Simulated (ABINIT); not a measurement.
# CsPbI2Br (P4/mmm): making up for missing bands

Can a closure trick stand in for empty bands in GW on CsPbI2Br (P4/mmm)?

Calculated with ABINIT 10.8.3; PBE and many-body steps on it, plane waves.

## (1) The structure

Symmetry: P4/mmm, No. 123, tetragonal system. The conventional cell has a = 6.375 Å, b = 6.375 Å, c = 5.962 Å, α = 90.00°, β = 90.00°, γ = 90.00°. Cs has 8 I at 4.36 Å and 4 Br at 4.51 Å nearest. Nearest to Pb lie 2 Br at 2.98 Å and 4 I at 3.19 Å. Nearest to I lie 2 Pb at 3.19 Å and 4 Cs at 4.36 Å. Nearest to Br lie 2 Pb at 2.98 Å and 4 Cs at 4.51 Å. Farther neighbours and most contacts between anions are not listed.

As a file:

```cif
data_structure
_symmetry_space_group_name_H-M 'P4/mmm'
_symmetry_Int_Tables_number 123
_cell_length_a 6.3753
_cell_length_b 6.3753
_cell_length_c 5.9622
_cell_angle_alpha 90.000
_cell_angle_beta 90.000
_cell_angle_gamma 90.000
_cell_volume 242.33
loop_
_atom_site_label
_atom_site_type_symbol
_atom_site_symmetry_multiplicity
_atom_site_Wyckoff_symbol
_atom_site_fract_x
_atom_site_fract_y
_atom_site_fract_z
_atom_site_occupancy
Cs1 Cs 1 d 0.50000 0.50000 0.50000 1
Pb1 Pb 1 a 0.00000 0.00000 0.00000 1
I1 I 2 f 0.00000 0.50000 0.00000 1
Br1 Br 1 b 0.00000 0.00000 0.50000 1
```

The cell and positions are those that the Materials Project relaxed with its own functionals (PBE, PBE+U or r2SCAN), kept fixed. Spin-orbit coupling is left out unless a step names it.

## (2) Empty states on the mesh, 2×2×2 mesh, 303 bands

This step: ABINIT 10.8.3; DFT, PBE, plane waves, norm-conserving pseudopotentials.

The sums over transitions need many empty states on a uniform mesh; this step solves for them.

Input file run.abi:

```
acell 3*1.0 Angstrom
rprim 
  6.375296000000 0.000000000000 0.000000000000
  0.000000000000 6.375296000000 0.000000000000
  0.000000000000 0.000000000000 5.962220000000
ntypat 4
znucl 55 82 53 35
natom 5
typat 1 2 3 3 4
xred 
  0.500000000000 0.500000000000 0.500000000000
  0.000000000000 0.000000000000 0.000000000000
  0.000000000000 0.500000000000 0.000000000000
  0.500000000000 0.000000000000 0.000000000000
  0.000000000000 0.000000000000 0.500000000000
pp_dirpath "pseudos"
pseudos "Cs.upf, Pb.upf, I.upf, Br.upf"
ecut 31
ngkpt 2 2 2
nshiftk 1
shiftk 0 0 0
kptopt 1
chksymbreak 0
iscf -2
irdden 1
istwfk *1
nband 303
nbdbuf 26
tolwfr 1e-09
nstep 60
prtvol 0
indata_prefix "in"
outdata_prefix "out"
tmpdata_prefix "tmp"
```

Started as:

```sh
$ OMP_NUM_THREADS=1 mpirun -n 4 abinit run.abi > log
```

Numbers of over 12 decimals in the logs are rounded to 6 here.

What it wrote:

```text
.Version 10.8.3 of ABINIT. v10.8.2 released Aug 2026.

 Symmetries : space group P4/m m m (#123); Bravais tP (primitive tetrag.)
[... echo of the input left out ...]
== DATASET  1 ==================================================================
-   mpi_nproc: 4, omp_nthreads: 1 (-1 if OMP is not activated)

--- !DatasetInfo
iteration_state: {dtset: 1, }
dimensions: {natom: 5, nkpt: 6, mband: 303, nsppol: 1, nspinor: 1, nspden: 1, mpw: 13544, }
cutoff_energies: {ecut:  31.0, pawecutdg:  -1.0, }
[...]
2.14897    2.14897    2.15293    2.16085    2.16109    2.16109    2.17540    2.19351
   2.19399    2.20492    2.20617    2.20618    2.20672    2.21794    2.21796    2.22492
   2.22500    2.23046    2.23228    2.23243    2.24630    2.25628    2.26564
 prteigrs : prtvol=0 or 1, do not print more k-points.

== END DATASET(S) ==============================================================
================================================================================

 -outvars: echo values of variables after computation  --------
            nband         303
             nkpt           6
          spgroup         123
 [... the other variables as echoed above ...]

 Calculation completed.
```

Wall time 8.7 min (4 MPI ranks of Arm Neoverse V2, shared host); peak memory 0.78 GiB.

Numbers from this step:

| Quantity | Value |
| --- | --- |
| gap | 1.465 eV |
| k of the valence top | 0.5, 0.5, 0.5 |
| k of the conduction bottom | 0.5, 0.5, 0.5 |
| least direct gap | 1.465 eV |
| k points computed | 6 |
| lowest point of the top converged band, above the valence top | 54.2195 eV |

On this mesh the gap is 1.465 eV.

The density comes from a self-consistent run that is not shown.

## (3) Screening, 2×2×2 mesh, 277 bands, screening to 122.5 eV

The RPA dielectric matrix is built and inverted for each q.

This step: RPA screening on PBE, plane waves, norm-conserving pseudopotentials.

Changes to run.abi since step 2:

```diff
@@ -23,10 +23,11 @@
 chksymbreak 0
-iscf -2
-irdden 1
 istwfk *1
-nband 303
-nbdbuf 26
-tolwfr 1e-09
-nstep 60
-prtvol 0
+occopt 1
+irdwfk 1
+optdriver 3
+nband 277
+ecuteps 4.5
+inclvkb 2
+awtr 1
+symchi 1
 indata_prefix "in"
```

What it wrote:

```text
.Version 10.8.3 of ABINIT. v10.8.2 released Aug 2026.

 Symmetries : space group P4/m m m (#123); Bravais tP (primitive tetrag.)
[... echo of the input left out ...]
== DATASET  1 ==================================================================
-   mpi_nproc: 4, omp_nthreads: 1 (-1 if OMP is not activated)

--- !DatasetInfo
iteration_state: {dtset: 1, }
dimensions: {natom: 5, nkpt: 6, mband: 277, nsppol: 1, nspinor: 1, nspden: 1, mpw: 13544, }
cutoff_energies: {ecut:  31.0, pawecutdg:  -1.0, }
electrons: {nelect:   4.40000000E+01, charge:   0.00000000E+00, occopt:   1.00000000E+00, tsmear:   1.00000000E-02, }

 SCREENING: Calculation of the susceptibility and dielectric matrices

 Based on a program developped by R.W. Godby, V. Olevano, G. Onida, and L. Reining.
 Incorporated in ABINIT by V. Olevano, G.-M. Rignanese, and M. Torrent.
.Using double precision arithmetic ; gwpc =  8

[... cell and pseudopotentials left out ...]
--------------------------------------------------------------------------------

 ==== K-mesh for the wavefunctions ====
 Number of points in the irreducible wedge :     6
[... list of points left out ...]
 Together with 16 symmetry operations and time-reversal symmetry
 yields     8 points in the full Brillouin Zone.

 ==== Q-mesh for the screening function ====
 Number of points in the irreducible wedge :     6
[... list of points left out ...]
 Together with 16 symmetry operations and time-reversal symmetry
 yields     8 points in the full Brillouin Zone.

 setmesh: FFT mesh size selected  =    45x   45x   40
          total number of points  =        81000

 vcoul_init : cutoff-mode = AUXILIARY_FUNCTION
 q-points for optical limit:   1
     1)      0.000010    0.000020    0.000030

- screening: taking advantage of time-reversal symmetry
- Maximum band index for partially occupied states nbvw = 22
- Remaining bands to be divided among processors   nbcw = 255
- Number of bands treated by each node ~63

 Number of electrons calculated from density =   44.0000; Expected =   44.0000
 average of density, n =  0.026906
 r_s =    2.0702
 omega_plasma =   15.8227 [eV]

 calculating chi0 at frequencies [eV] :
  1    0.000000E+00    0.000000E+00
  2    0.000000E+00    1.582265E+01

--------------------------------------------------------------------------------
  q-point number  1        q = ( 0.000000, 0.000000, 0.000000) [r.l.u.]
--------------------------------------------------------------------------------
[... chi0 elements left out ...]
 For q-point:  0.000010 0.000020 0.000030
  dielectric constant =   9.9835
  dielectric constant without local fields =  11.4790

  Average fulfillment of the sum rule on Im[epsilon] for q-point    1 :     92.35  [%]
[... wings left out ...]
  q-point number  2        q = ( 0.500000, 0.000000, 0.000000) [r.l.u.]
--------------------------------------------------------------------------------
[... chi0 elements left out ...]
  Average fulfillment of the sum rule on Im[epsilon] for q-point    2 :     99.90  [%]

 [... 4 further q-points ...]
```

Run time: 4 min. Hardware: 4 MPI ranks; peak memory 3.9 GiB; 16 min of CPU time.

This step gave:

- ε∞ with local fields, on this mesh, along the program's q direction: 9.983
- the same without local fields: 11.48
- plasma frequency: 15.82 eV
- plane waves in the screening matrix: 727

Local fields lower ε∞ by 13 %. On a Γ-centred mesh this coarse the value itself is usually too large, while a short band sum pulls it down.

## (4) 277 bands

The self-energy is evaluated for the states that the input lists, and the levels follow from it, in one-shot runs by the linearised quasiparticle equation.

This step: G0W0 on PBE, plane waves, norm-conserving pseudopotentials.

Changes to run.abi since step 3:

```diff
@@ -26,8 +26,17 @@
 irdwfk 1
-optdriver 3
+optdriver 4
 nband 277
+gwcalctyp 0
+ecutsigx 31
+symsigma 1
+nkptgw 2
+kptgw 
+  0.5000000000 0.5000000000 0.5000000000
+  0.0000000000 0.0000000000 0.0000000000
+bdgw 
+  21 24
+  21 24
 ecuteps 4.5
-inclvkb 2
-awtr 1
-symchi 1
+irdscr 1
+ppmodel 1
 indata_prefix "in"
```

What it wrote:

```text
.Version 10.8.3 of ABINIT. v10.8.2 released Aug 2026.

 Symmetries : space group P4/m m m (#123); Bravais tP (primitive tetrag.)
[... echo of the input left out ...]
== DATASET  1 ==================================================================
-   mpi_nproc: 4, omp_nthreads: 1 (-1 if OMP is not activated)

--- !DatasetInfo
iteration_state: {dtset: 1, }
dimensions: {natom: 5, nkpt: 6, mband: 277, nsppol: 1, nspinor: 1, nspden: 1, mpw: 13544, }
cutoff_energies: {ecut:  31.0, pawecutdg:  -1.0, }
electrons: {nelect:   4.40000000E+01, charge:   0.00000000E+00, occopt:   1.00000000E+00, tsmear:   1.00000000E-02, }

 SIGMA: Calculation of the GW corrections

 Based on a program developped by R.W. Godby, V. Olevano, G. Onida, and L. Reining.
 Incorporated in ABINIT by V. Olevano, G.-M. Rignanese, and M. Torrent.
.Using double precision arithmetic ; gwpc =  8

[... cell and pseudopotentials left out ...]
--------------------------------------------------------------------------------

 ==== K-mesh for the wavefunctions ====
 Number of points in the irreducible wedge :     6
[... list of points left out ...]
 Together with 16 symmetry operations and time-reversal symmetry
 yields     8 points in the full Brillouin Zone.

 ==== Q-mesh for screening function ====
 Number of points in the irreducible wedge :     6
[... list of points left out ...]
 Together with 16 symmetry operations and time-reversal symmetry
 yields     8 points in the full Brillouin Zone.

 vcoul_init : cutoff-mode = AUXILIARY_FUNCTION
 q-points for optical limit:   1
     1)      0.000010    0.000020    0.000030
 setmesh: FFT mesh size selected  =    64x   64x   60
          total number of points  =       245760

 Number of electrons calculated from density =   44.0000; Expected =   44.0000
 average of density, n =  0.026906
 r_s =    2.0702
 omega_plasma =   15.8227 [eV]

 === KS Band Gaps ===
  >>>> For spin  1
   Minimum direct gap =   1.4643 [eV], located at k-point      :   0.5000  0.5000  0.5000
   Fundamental gap    =   1.4643 [eV], Top of valence bands at :   0.5000  0.5000  0.5000
                                       Bottom of conduction at :   0.5000  0.5000  0.5000
 SIGMA fundamental parameters:
 PLASMON POLE MODEL  1
 number of plane-waves for SigmaX                13465
 number of plane-waves for SigmaC and W            727
 number of plane-waves for wavefunctions         13465
 number of bands                                   277
 number of independent spin polarizations            1
 number of spinorial components                      1
 number of k-points in IBZ                           6
 number of q-points in IBZ                           6
 number of symmetry operations                      16
 number of k-points in BZ                            8
 number of q-points in BZ                            8
 number of frequencies for dSigma/dE                 9
 frequency step for dSigma/dE [eV]                0.25
 number of omega for Sigma on real axis              0
 max omega for Sigma on real axis  [eV]           0.00
 zcut for avoiding poles [eV]                     0.10

 EPSILON^-1 parameters (SCR file):
 dimension of the eps^-1 matrix on file            727
 dimension of the eps^-1 matrix used               727
 number of plane-waves for wavefunctions         13465
 number of bands                                   277
 number of q-points in IBZ                           6
 number of frequencies                               2
 number of real frequencies                          1
 number of imag frequencies                          1

 matrix elements of self-energy operator (all in [eV])

 Perturbative Calculation

--- !SelfEnergy_ee
iteration_state: {dtset: 1, }
kpoint     : [   0.500,    0.500,    0.500, ]
spin       : 1
KS_gap     :    1.464
QP_gap     :    2.184
Delta_QP_KS:    0.720
data: !SigmaeeData |
     Band     E0 <VxcDFT>   SigX SigC(E0)      Z dSigC/dE  Sig(E)    E-E0       E
       21   0.212 -11.202 -13.988   1.946   0.775  -0.290 -11.854  -0.652  -0.440
       22   1.059 -12.738 -14.703   1.327   0.783  -0.276 -13.237  -0.499   0.560
       23   2.524  -9.504  -6.470  -2.758   0.797  -0.255  -9.283   0.221   2.744
       24   2.524  -9.504  -6.470  -2.758   0.797  -0.255  -9.283   0.221   2.744

--- !SelfEnergy_ee
iteration_state: {dtset: 1, }
kpoint     : [   0.000,    0.000,    0.000, ]
spin       : 1
KS_gap     :    4.416
QP_gap     :    5.248
Delta_QP_KS:    0.832
data: !SigmaeeData |
     Band     E0 <VxcDFT>   SigX SigC(E0)      Z dSigC/dE  Sig(E)    E-E0       E
       21  -0.204 -11.079 -13.977   2.023   0.773  -0.293 -11.756  -0.677  -0.881
       22  -0.204 -11.079 -13.977   2.023   0.773  -0.293 -11.756  -0.677  -0.881
       23   4.212  -5.717  -2.343  -3.187   0.828  -0.208  -5.562   0.155   4.367
       24   5.103  -5.996  -2.567  -3.121   0.826  -0.210  -5.741   0.255   5.359

== END DATASET(S) ==============================================================
================================================================================

 -outvars: echo values of variables after computation  --------
           etotal      0.0000000000E+00
            nband         277
             nkpt           6
          spgroup         123
 [... the other variables as echoed above ...]

 Calculation completed.
```

The job ended after 82 s (4 MPI ranks; peak memory 3.7 GiB).

Numbers from this step:

| Quantity | Value |
| --- | --- |
| G0W0 gap on the points computed | 2.184 eV |
| starting gap on the mesh | 1.465 eV |
| k of the valence top | 0.5, 0.5, 0.5 |
| k of the conduction bottom | 0.5, 0.5, 0.5 |
| Z at the valence top | 0.783 |
| Z at the conduction bottom | 0.797 |
| least direct G0W0 gap on the computed points | 2.184 eV |

The gap on the mesh goes from 1.46 eV to 2.18 eV, a correction of +0.72 eV.

## (5) Screening, 2×2×2 mesh, 44 bands, screening to 122.5 eV

This step: RPA screening on PBE, plane waves, norm-conserving pseudopotentials.

Changes to run.abi since step 4:

```diff
@@ -26,17 +26,8 @@
 irdwfk 1
-optdriver 4
-nband 277
-gwcalctyp 0
-ecutsigx 31
-symsigma 1
-nkptgw 2
-kptgw 
-  0.5000000000 0.5000000000 0.5000000000
-  0.0000000000 0.0000000000 0.0000000000
-bdgw 
-  21 24
-  21 24
+optdriver 3
+nband 44
 ecuteps 4.5
-irdscr 1
-ppmodel 1
+inclvkb 2
+awtr 1
+symchi 1
 indata_prefix "in"
```

What it wrote:

```text
.Version 10.8.3 of ABINIT. v10.8.2 released Aug 2026.

 Symmetries : space group P4/m m m (#123); Bravais tP (primitive tetrag.)
[... echo of the input left out ...]
== DATASET  1 ==================================================================
-   mpi_nproc: 4, omp_nthreads: 1 (-1 if OMP is not activated)

--- !DatasetInfo
iteration_state: {dtset: 1, }
dimensions: {natom: 5, nkpt: 6, mband: 44, nsppol: 1, nspinor: 1, nspden: 1, mpw: 13544, }
cutoff_energies: {ecut:  31.0, pawecutdg:  -1.0, }
electrons: {nelect:   4.40000000E+01, charge:   0.00000000E+00, occopt:   1.00000000E+00, tsmear:   1.00000000E-02, }

 SCREENING: Calculation of the susceptibility and dielectric matrices

 Based on a program developped by R.W. Godby, V. Olevano, G. Onida, and L. Reining.
 Incorporated in ABINIT by V. Olevano, G.-M. Rignanese, and M. Torrent.
.Using double precision arithmetic ; gwpc =  8

[... cell and pseudopotentials left out ...]
--------------------------------------------------------------------------------

 ==== K-mesh for the wavefunctions ====
 Number of points in the irreducible wedge :     6
[... list of points left out ...]
 Together with 16 symmetry operations and time-reversal symmetry
 yields     8 points in the full Brillouin Zone.

 ==== Q-mesh for the screening function ====
 Number of points in the irreducible wedge :     6
[... list of points left out ...]
 Together with 16 symmetry operations and time-reversal symmetry
 yields     8 points in the full Brillouin Zone.

 setmesh: FFT mesh size selected  =    45x   45x   40
          total number of points  =        81000

 vcoul_init : cutoff-mode = AUXILIARY_FUNCTION
 q-points for optical limit:   1
     1)      0.000010    0.000020    0.000030

- screening: taking advantage of time-reversal symmetry
- Maximum band index for partially occupied states nbvw = 22
- Remaining bands to be divided among processors   nbcw = 22
- Number of bands treated by each node ~5

 Number of electrons calculated from density =   44.0000; Expected =   44.0000
 average of density, n =  0.026906
 r_s =    2.0702
 omega_plasma =   15.8227 [eV]

 calculating chi0 at frequencies [eV] :
  1    0.000000E+00    0.000000E+00
  2    0.000000E+00    1.582265E+01

--------------------------------------------------------------------------------
  q-point number  1        q = ( 0.000000, 0.000000, 0.000000) [r.l.u.]
--------------------------------------------------------------------------------
[... chi0 elements left out ...]
 For q-point:  0.000010 0.000020 0.000030
  dielectric constant =   9.8387
  dielectric constant without local fields =  11.2918

  Average fulfillment of the sum rule on Im[epsilon] for q-point    1 :     28.12  [%]
[... wings left out ...]
  q-point number  2        q = ( 0.500000, 0.000000, 0.000000) [r.l.u.]
--------------------------------------------------------------------------------
[... chi0 elements left out ...]
  Average fulfillment of the sum rule on Im[epsilon] for q-point    2 :     43.50  [%]

 [... 4 further q-points ...]
```

It took 29 s on 4 MPI ranks; peak memory 1.7 GiB; 1.9 min of CPU time.

Numbers from this step:

- ε∞ with local fields, on this mesh, along the program's q direction: 9.839
- the same without local fields: 11.29
- plasma frequency: 15.82 eV
- plane waves in the screening matrix: 727

[end of part 1 of 2]

[Paths, hosts, dates, memory and timing lines, banners, echoed tables and standing remarks are left out of the program output.]

[Logs are printed without paths, hosts, clocks, repeated set-up lines and the standing remarks that a program may print on its own settings, such as how far it seeks lower states.]

[Runs of the session that timed out or met a known fault of the program may be left out.]

[Hosts, paths, dates, database ids (printed as entryN), source tags and the programs' standing remarks are cut or masked in the printed files.]

[G0W0 gaps are taken among the corrected bands and points alone; a level outside them can change the order at an edge.]

[Where the unnamed code stands beside ABINIT at settings called matched, ABINIT's density can come from a denser mesh and the files from another edition; pairs whose starting gaps differed by over 0.03 eV were left out, so agreement reads better than it is.]
